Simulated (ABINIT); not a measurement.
# BN (P6_3/mmc): a self-consistent loop beyond G0W0, cycle by cycle

Wanted: G0W0 and self-consistent gaps of BN (P6_3/mmc), with the cost of the cycles.

Program: ABINIT 10.8.3. Level of theory: LDA and many-body steps on it, plane waves. Results are calculated unless marked as measured.

**The experiments to reproduce.**

- Gap 5.98 eV: direct gap suggested from cathodoluminescence and absorption; cathodoluminescence and optical absorption; bulk crystal (high-quality single crystal, earlier work) (quoted in “Near band gap photoluminescence properties of hexagonal boron nitride”, 2008, arxiv:0804.2760).

### Step 1. Set-up

The structure is hexagonal, space group P6_3/mmc (No. 194). Conventional cell: a = 2.504 Å, b = 2.504 Å, c = 6.661 Å, α = 90.00°, β = 90.00°, γ = 120.00°. B has 3 N at 1.45 Å nearest. Nearest to N lie 3 B at 1.45 Å. Farther neighbours and most contacts between anions are not listed.

The cell and positions come from the Crystallography Open Database and are kept as given unless a step says otherwise.

### Step 2. Empty states on the mesh, 6×6×2 mesh, 190 bands

This step: ABINIT 10.8.3; DFT, LDA, plane waves, norm-conserving pseudopotentials.

The sums over transitions need many empty states on a uniform mesh; this step solves for them.

run.abi

```
acell 3*1.0 Angstrom
rprim 
  2.503989999987 0.000000000003 0.000000000000
  -1.251994999996 2.168518950810 0.000000000000
  0.000000000000 0.000000000000 6.661200000000
ntypat 2
znucl 5 7
natom 4
typat 1 1 2 2
xred 
  0.333333333333 0.666666666667 0.250000000000
  0.666666666667 0.333333333333 0.750000000000
  0.333333333333 0.666666666667 0.750000000000
  0.666666666667 0.333333333333 0.250000000000
pp_dirpath "pseudos"
pseudos "B.upf, N.upf"
ecut 36
ngkpt 6 6 2
nshiftk 1
shiftk 0 0 0
kptopt 1
chksymbreak 0
irdden 1
istwfk *1
nband 190
prtvol 0
optdriver 6
gwr_task "HDIAGO"
paral_kgb 0
occopt 1
indata_prefix "in"
outdata_prefix "out"
tmpdata_prefix "tmp"
```

Launch:

```sh
$ OMP_NUM_THREADS=1 mpirun -n 4 abinit run.abi > log
```

The program printed:

```text
.Version 10.8.3 of ABINIT. v10.8.2 released Aug 2026.

 Symmetries : space group P6_3/m m c (#194); Bravais hP (primitive hexag.)
[... echo of the input left out ...]
== DATASET  1 ==================================================================
-   mpi_nproc: 4, omp_nthreads: 1 (-1 if OMP is not activated)

--- !DatasetInfo
iteration_state: {dtset: 1, }
dimensions: {natom: 4, nkpt: 14, mband: 190, nsppol: 1, nspinor: 1, nspden: 1, mpw: 2542, }
cutoff_energies: {ecut:  36.0, pawecutdg:  -1.0, }
[...]
Indirect band gap semiconductor
 Fundamental gap:     4.124 (eV)
   VBM:     2.518 (eV) at k: [ 3.3333E-01,  3.3333E-01,  5.0000E-01]
   CBM:     6.641 (eV) at k: [ 5.0000E-01,  0.0000E+00,  0.0000E+00]
 Direct gap:         4.532 (eV) at k: [ 3.3333E-01,  3.3333E-01,  5.0000E-01]

== END DATASET(S) ==============================================================
================================================================================

 -outvars: echo values of variables after computation  --------
           etotal      0.0000000000E+00
            nband         190
             nkpt          14
          spgroup         194
 [... the other variables as echoed above ...]

 Calculation completed.
```

Run time: 59 s. Hardware: 4 MPI ranks of Arm Neoverse V1, shared host; peak memory 1.6 GiB; 3.9 min of CPU time.

This step gave:

```
gap                                                           : 4.124 eV
k of the valence top                                          : 0.3333, 0.3333, 0.5
k of the conduction bottom                                    : 0.5, 0, 0
least direct gap                                              : 4.532 eV
k points computed                                             : 14
lowest point of the top converged band, above the valence top : 146.2671 eV
```

On this mesh the gap is 4.124 eV.

The density comes from a self-consistent run that is not shown.

### Step 3. Screening, 6×6×2 mesh, 182 bands, screening to 244.9 eV

The RPA dielectric matrix is built and inverted for each q.

This step: RPA screening on LDA, plane waves, norm-conserving pseudopotentials.

Changes to run.abi since step 2:

```diff
@@ -22,10 +22,11 @@
 chksymbreak 0
-irdden 1
 istwfk *1
-nband 190
-prtvol 0
-optdriver 6
-gwr_task "HDIAGO"
-paral_kgb 0
 occopt 1
+irdwfk 1
+optdriver 3
+nband 182
+ecuteps 9
+inclvkb 2
+awtr 1
+symchi 1
 indata_prefix "in"
```

The program printed:

```text
.Version 10.8.3 of ABINIT. v10.8.2 released Aug 2026.

 Symmetries : space group P6_3/m m c (#194); Bravais hP (primitive hexag.)
[... echo of the input left out ...]
== DATASET  1 ==================================================================
-   mpi_nproc: 4, omp_nthreads: 1 (-1 if OMP is not activated)

--- !DatasetInfo
iteration_state: {dtset: 1, }
dimensions: {natom: 4, nkpt: 14, mband: 182, nsppol: 1, nspinor: 1, nspden: 1, mpw: 2542, }
cutoff_energies: {ecut:  36.0, pawecutdg:  -1.0, }
electrons: {nelect:   1.60000000E+01, charge:   0.00000000E+00, occopt:   1.00000000E+00, tsmear:   1.00000000E-02, }

 SCREENING: Calculation of the susceptibility and dielectric matrices

 Based on a program developped by R.W. Godby, V. Olevano, G. Onida, and L. Reining.
 Incorporated in ABINIT by V. Olevano, G.-M. Rignanese, and M. Torrent.
.Using double precision arithmetic ; gwpc =  8

[... cell and pseudopotentials left out ...]
--------------------------------------------------------------------------------

 ==== K-mesh for the wavefunctions ====
 Number of points in the irreducible wedge :    14
[... list of points left out ...]
 Together with 24 symmetry operations and time-reversal symmetry
 yields    72 points in the full Brillouin Zone.

 ==== Q-mesh for the screening function ====
 Number of points in the irreducible wedge :    14
[... list of points left out ...]
 Together with 24 symmetry operations and time-reversal symmetry
 yields    72 points in the full Brillouin Zone.

 setmesh: FFT mesh size selected  =    18x   18x   54
          total number of points  =        17496

 vcoul_init : cutoff-mode = AUXILIARY_FUNCTION
 q-points for optical limit:   1
     1)      0.000010    0.000020    0.000030

- screening: taking advantage of time-reversal symmetry
- Maximum band index for partially occupied states nbvw = 8
- Remaining bands to be divided among processors   nbcw = 174
- Number of bands treated by each node ~43

 Number of electrons calculated from density =   16.0000; Expected =   16.0000
 average of density, n =  0.065550
 r_s =    1.5386
 omega_plasma =   24.6969 [eV]

 calculating chi0 at frequencies [eV] :
  1    0.000000E+00    0.000000E+00
  2    0.000000E+00    2.469694E+01

--------------------------------------------------------------------------------
  q-point number  1        q = ( 0.000000, 0.000000, 0.000000) [r.l.u.]
--------------------------------------------------------------------------------
[... chi0 elements left out ...]
 For q-point:  0.000010 0.000020 0.000030
  dielectric constant =   4.3591
  dielectric constant without local fields =   4.6890

  Average fulfillment of the sum rule on Im[epsilon] for q-point    1 :     92.72  [%]
[... wings left out ...]
  q-point number  2        q = ( 0.166667, 0.000000, 0.000000) [r.l.u.]
--------------------------------------------------------------------------------
[... chi0 elements left out ...]
  Average fulfillment of the sum rule on Im[epsilon] for q-point    2 :     95.93  [%]

 [... 12 further q-points ...]
```

It took 1.8 min on 4 MPI ranks; peak memory 1.2 GiB.

Numbers from this step:

- ε∞ with local fields, on this mesh, along the program's q direction: 4.359
- the same without local fields: 4.689
- plasma frequency: 24.70 eV
- plane waves in the screening matrix: 311

Local fields lower ε∞ by 7 %. On a Γ-centred mesh this coarse the value itself is usually too large, while a short band sum pulls it down.

### Step 4. G0W0

The self-energy is evaluated for the states that the input lists, and the levels follow from it, in one-shot runs by the linearised quasiparticle equation.

This step: G0W0 on LDA, plane waves, norm-conserving pseudopotentials.

Changes to run.abi since step 3:

```diff
@@ -25,8 +25,23 @@
 irdwfk 1
-optdriver 3
+optdriver 4
 nband 182
+gwcalctyp 0
+ecutsigx 36
+symsigma 1
+nkptgw 5
+kptgw 
+  0.3333333333 0.3333333333 0.5000000000
+  0.5000000000 0.0000000000 0.0000000000
+  0.0000000000 0.0000000000 0.0000000000
+  0.0000000000 0.0000000000 0.5000000000
+  0.5000000000 0.0000000000 0.5000000000
+bdgw 
+  7 10
+  7 10
+  7 10
+  5 10
+  7 10
 ecuteps 9
-inclvkb 2
-awtr 1
-symchi 1
+irdscr 1
+ppmodel 1
 indata_prefix "in"
```

The program printed:

```text
.Version 10.8.3 of ABINIT. v10.8.2 released Aug 2026.

 Symmetries : space group P6_3/m m c (#194); Bravais hP (primitive hexag.)
[... echo of the input left out ...]
== DATASET  1 ==================================================================
-   mpi_nproc: 4, omp_nthreads: 1 (-1 if OMP is not activated)

--- !DatasetInfo
iteration_state: {dtset: 1, }
dimensions: {natom: 4, nkpt: 14, mband: 182, nsppol: 1, nspinor: 1, nspden: 1, mpw: 2542, }
cutoff_energies: {ecut:  36.0, pawecutdg:  -1.0, }
electrons: {nelect:   1.60000000E+01, charge:   0.00000000E+00, occopt:   1.00000000E+00, tsmear:   1.00000000E-02, }

 SIGMA: Calculation of the GW corrections

 Based on a program developped by R.W. Godby, V. Olevano, G. Onida, and L. Reining.
 Incorporated in ABINIT by V. Olevano, G.-M. Rignanese, and M. Torrent.
.Using double precision arithmetic ; gwpc =  8

[... cell and pseudopotentials left out ...]
--------------------------------------------------------------------------------

 ==== K-mesh for the wavefunctions ====
 Number of points in the irreducible wedge :    14
[... list of points left out ...]
 Together with 24 symmetry operations and time-reversal symmetry
 yields    72 points in the full Brillouin Zone.

 ==== Q-mesh for screening function ====
 Number of points in the irreducible wedge :    14
[... list of points left out ...]
 Together with 24 symmetry operations and time-reversal symmetry
 yields    72 points in the full Brillouin Zone.

 vcoul_init : cutoff-mode = AUXILIARY_FUNCTION
 q-points for optical limit:   1
     1)      0.000010    0.000020    0.000030
 setmesh: FFT mesh size selected  =    24x   24x   72
          total number of points  =        41472

 Number of electrons calculated from density =   16.0000; Expected =   16.0000
 average of density, n =  0.065550
 r_s =    1.5386
 omega_plasma =   24.6969 [eV]

 === KS Band Gaps ===
  >>>> For spin  1
   Minimum direct gap =   4.5317 [eV], located at k-point      :   0.3333  0.3333  0.5000
   Fundamental gap    =   4.1235 [eV], Top of valence bands at :   0.3333  0.3333  0.5000
                                       Bottom of conduction at :   0.5000  0.0000  0.0000
 SIGMA fundamental parameters:
 PLASMON POLE MODEL  1
 number of plane-waves for SigmaX                 2481
 number of plane-waves for SigmaC and W            311
 number of plane-waves for wavefunctions          2481
 number of bands                                   182
 number of independent spin polarizations            1
 number of spinorial components                      1
 number of k-points in IBZ                          14
 number of q-points in IBZ                          14
 number of symmetry operations                      24
 number of k-points in BZ                           72
 number of q-points in BZ                           72
 number of frequencies for dSigma/dE                 9
 frequency step for dSigma/dE [eV]                0.25
 number of omega for Sigma on real axis              0
 max omega for Sigma on real axis  [eV]           0.00
 zcut for avoiding poles [eV]                     0.10

 EPSILON^-1 parameters (SCR file):
 dimension of the eps^-1 matrix on file            311
 dimension of the eps^-1 matrix used               311
 number of plane-waves for wavefunctions          2481
 number of bands                                   182
 number of q-points in IBZ                          14
 number of frequencies                               2
 number of real frequencies                          1
 number of imag frequencies                          1

 matrix elements of self-energy operator (all in [eV])

 Perturbative Calculation

--- !SelfEnergy_ee
iteration_state: {dtset: 1, }
kpoint     : [   0.333,    0.333,    0.500, ]
spin       : 1
KS_gap     :    4.532
QP_gap     :    6.202
Delta_QP_KS:    1.670
data: !SigmaeeData |
     Band     E0 <VxcDFT>   SigX SigC(E0)      Z dSigC/dE  Sig(E)    E-E0       E
        7   2.518 -16.484 -19.872   2.343   0.797  -0.255 -17.317  -0.833   1.685
        8   2.518 -16.484 -19.872   2.343   0.797  -0.255 -17.317  -0.833   1.685
        9   7.049 -11.120  -5.635  -4.471   0.826  -0.211 -10.282   0.838   7.887
       10   7.049 -11.120  -5.635  -4.471   0.826  -0.211 -10.282   0.838   7.887

--- !SelfEnergy_ee
iteration_state: {dtset: 1, }
kpoint     : [   0.500,    0.000,    0.000, ]
spin       : 1
KS_gap     :    4.560
QP_gap     :    6.242
Delta_QP_KS:    1.682
data: !SigmaeeData |
     Band     E0 <VxcDFT>   SigX SigC(E0)      Z dSigC/dE  Sig(E)    E-E0       E
        7   1.052 -14.770 -18.519   2.505   0.798  -0.254 -15.762  -0.992   0.060
        8   2.081 -16.252 -19.861   2.492   0.795  -0.258 -17.140  -0.888   1.194
[...]
--- !SelfEnergy_ee
iteration_state: {dtset: 1, }
kpoint     : [   0.000,    0.000,    0.000, ]
spin       : 1
KS_gap     :    6.264
QP_gap     :    8.050
Delta_QP_KS:    1.786
data: !SigmaeeData |
     Band     E0 <VxcDFT>   SigX SigC(E0)      Z dSigC/dE  Sig(E)    E-E0       E
[...]
--- !SelfEnergy_ee
iteration_state: {dtset: 1, }
kpoint     : [   0.000,    0.000,    0.500, ]
spin       : 1
KS_gap     :    8.665
QP_gap     :   10.675
Delta_QP_KS:    2.010
data: !SigmaeeData |
     Band     E0 <VxcDFT>   SigX SigC(E0)      Z dSigC/dE  Sig(E)    E-E0       E
[...]
--- !SelfEnergy_ee
iteration_state: {dtset: 1, }
kpoint     : [   0.500,    0.000,    0.500, ]
spin       : 1
KS_gap     :    5.534
QP_gap     :    7.315
Delta_QP_KS:    1.781
data: !SigmaeeData |
     Band     E0 <VxcDFT>   SigX SigC(E0)      Z dSigC/dE  Sig(E)    E-E0       E
[...]
8   1.586 -15.522 -19.193   2.489   0.797  -0.255 -16.464  -0.941   0.645
        9   7.120 -11.212  -5.954  -4.244   0.829  -0.206 -10.372   0.840   7.960
       10   7.120 -11.212  -5.954  -4.244   0.829  -0.206 -10.372   0.840   7.960

== END DATASET(S) ==============================================================
================================================================================

 -outvars: echo values of variables after computation  --------
           etotal      0.0000000000E+00
            nband         182
             nkpt          14
          spgroup         194
 [... the other variables as echoed above ...]

 Calculation completed.
```

The job ended after 93 s (4 MPI ranks; peak memory 1.4 GiB).

This step gave:

| Item | Value |
| --- | --- |
| G0W0 gap on the mesh | 5.751 eV |
| starting gap on the mesh | 4.124 eV |
| k of the valence top | 0.3333, 0.3333, 0.5 |
| k of the conduction bottom | 0.5, 0, 0 |
| Z at the valence top | 0.797 |
| Z at the conduction bottom | 0.834 |
| least direct G0W0 gap on the computed points | 6.202 eV |

The gap on the mesh goes from 4.12 eV to 5.75 eV, a correction of +1.63 eV.

### Step 5. evGW0, cycle 1

This step: evGW0 on LDA, plane waves, norm-conserving pseudopotentials.

Changes to run.abi since step 4:

```diff
@@ -27,18 +27,36 @@
 nband 182
-gwcalctyp 0
+gwcalctyp 10
 ecutsigx 36
 symsigma 1
-nkptgw 5
+nkptgw 14
 kptgw 
+  0.0000000000 0.0000000000 0.0000000000
+  0.1666666667 0.0000000000 0.0000000000
+  0.3333333333 0.0000000000 0.0000000000
+  0.5000000000 0.0000000000 0.0000000000
+  0.1666666667 0.1666666667 0.0000000000
+  0.3333333333 0.1666666667 0.0000000000
+  0.3333333333 0.3333333333 0.0000000000
+  0.0000000000 0.0000000000 0.5000000000
+  0.1666666667 0.0000000000 0.5000000000
+  0.3333333333 0.0000000000 0.5000000000
+  0.5000000000 0.0000000000 0.5000000000
+  0.1666666667 0.1666666667 0.5000000000
+  0.3333333333 0.1666666667 0.5000000000
   0.3333333333 0.3333333333 0.5000000000
-  0.5000000000 0.0000000000 0.0000000000
-  0.0000000000 0.0000000000 0.0000000000
-  0.0000000000 0.0000000000 0.5000000000
-  0.5000000000 0.0000000000 0.5000000000
 bdgw 
-  7 10
-  7 10
-  7 10
-  5 10
-  7 10
+  1 14
+  1 14
+  1 14
+  1 14
+  1 14
+  1 14
+  1 14
+  1 14
+  1 14
+  1 14
+  1 14
+  1 14
+  1 14
+  1 14
 ecuteps 9
```

The program printed:

```text
.Version 10.8.3 of ABINIT. v10.8.2 released Aug 2026.

 Symmetries : space group P6_3/m m c (#194); Bravais hP (primitive hexag.)
[... echo of the input left out ...]
== DATASET  1 ==================================================================
-   mpi_nproc: 4, omp_nthreads: 1 (-1 if OMP is not activated)

--- !DatasetInfo
iteration_state: {dtset: 1, }
dimensions: {natom: 4, nkpt: 14, mband: 182, nsppol: 1, nspinor: 1, nspden: 1, mpw: 2542, }
cutoff_energies: {ecut:  36.0, pawecutdg:  -1.0, }
electrons: {nelect:   1.60000000E+01, charge:   0.00000000E+00, occopt:   1.00000000E+00, tsmear:   1.00000000E-02, }

 SIGMA: Calculation of the GW corrections

 Based on a program developped by R.W. Godby, V. Olevano, G. Onida, and L. Reining.
 Incorporated in ABINIT by V. Olevano, G.-M. Rignanese, and M. Torrent.
.Using double precision arithmetic ; gwpc =  8

[... cell and pseudopotentials left out ...]
--------------------------------------------------------------------------------

 ==== K-mesh for the wavefunctions ====
 Number of points in the irreducible wedge :    14
[... list of points left out ...]
 Together with 24 symmetry operations and time-reversal symmetry
 yields    72 points in the full Brillouin Zone.

 ==== Q-mesh for screening function ====
 Number of points in the irreducible wedge :    14
[... list of points left out ...]
 Together with 24 symmetry operations and time-reversal symmetry
 yields    72 points in the full Brillouin Zone.

 vcoul_init : cutoff-mode = AUXILIARY_FUNCTION
 q-points for optical limit:   1
     1)      0.000010    0.000020    0.000030
 setmesh: FFT mesh size selected  =    24x   24x   72
          total number of points  =        41472

 Number of electrons calculated from density =   16.0000; Expected =   16.0000
[...]
QP_gap     :    8.274
Delta_QP_KS:    1.849
data: !SigmaeeData |
     Band     E_DFT   <VxcDFT>   E(N-1)  <Hhartree>   SigX  SigC[E(N-1)]    Z     dSigC/dE  Sig[E(N)]  DeltaE  E(N)_pert E(N)_diago
[...]
--- !SelfEnergy_ee
iteration_state: {dtset: 1, }
kpoint     : [   0.333,    0.333,    0.500, ]
spin       : 1
KS_gap     :    4.532
QP_gap     :    6.202
Delta_QP_KS:    1.670
data: !SigmaeeData |
     Band     E_DFT   <VxcDFT>   E(N-1)  <Hhartree>   SigX  SigC[E(N-1)]    Z     dSigC/dE  Sig[E(N)]  DeltaE  E(N)_pert E(N)_diago
[...]
13    16.224   -13.088    16.224    29.311    -5.880    -5.699     0.794    -0.259   -11.890     1.198    17.421    17.732
       14    16.224   -13.088    16.224    29.311    -5.880    -5.699     0.794    -0.259   -11.890     1.198    17.421    17.732

 New Fermi energy :        1.666129E-01 Ha ,    4.533769E+00 eV
 New Exchange energy :    -6.681568E+00 Ha ,   -1.818147E+02 eV

 === QP Band Gaps ===
  >>>> For spin  1
   Minimum direct gap =   6.5911 [eV], located at k-point      :   0.3333  0.3333  0.5000
   Fundamental gap    =   6.1215 [eV], Top of valence bands at :   0.3333  0.3333  0.5000
                                       Bottom of conduction at :   0.5000  0.0000  0.0000

 writing QP data on file : out_QPS

 Convergence of QP corrections
 >>>>> For spin  1 <<<<<
.  kptgw no:  1; Maximum DeltaE = (  -1.708   0.098) for band index:  2
.  kptgw no:  2; Maximum DeltaE = (  -1.637  -0.038) for band index:  2
.  kptgw no:  3; Maximum DeltaE = (  -1.687   0.010) for band index:  1
[...]
.  kptgw no: 13; Maximum DeltaE = (  -1.649  -0.041) for band index:  1
.  kptgw no: 14; Maximum DeltaE = (  -1.789  -0.000) for band index:  6

== END DATASET(S) ==============================================================
================================================================================

 -outvars: echo values of variables after computation  --------
           etotal      0.0000000000E+00
            nband         182
             nkpt          14
          spgroup         194
 [... the other variables as echoed above ...]

 Calculation completed.
```

Elapsed: 25 min, on 4 MPI ranks; peak memory 1.6 GiB.

This step gave:

* quasiparticle gap on the mesh: 6.122 eV
* gap of the density functional on the mesh: 4.124 eV
* k of the valence top: 0.3333, 0.3333, 0.5
* k of the conduction bottom: 0.5, 0, 0
* Z at the valence top: 0.797
* Z at the conduction bottom: 0.834
* least direct quasiparticle gap on the computed points: 6.591 eV

Against G0W0 in ABINIT (6×6×2 mesh, 182 bands, screening to 244.9 eV, Godby-Needs plasmon pole), the gap moves by +0.371 eV. This first cycle still uses the starting levels; it takes the full correction, at all points of the mesh, and its linearised value is 5.751 eV.

[end of part 1 of 3]

[Paths, hosts, dates, memory and timing lines, banners, echoed tables and standing remarks are left out of the program output.]

[Logs are printed without paths, hosts, clocks, repeated set-up lines and the standing remarks that a program may print on its own settings, such as how far it seeks lower states.]

[Runs of the session that timed out or met a known fault of the program may be left out.]

[Hosts, paths, dates, database ids (printed as entryN), source tags and the programs' standing remarks are cut or masked in the printed files.]

[G0W0 gaps are taken among the corrected bands and points alone; a level outside them can change the order at an edge.]

[Where the unnamed code stands beside ABINIT at settings called matched, ABINIT's density can come from a denser mesh and the files from another edition; pairs whose starting gaps differed by over 0.03 eV were left out, so agreement reads better than it is.]
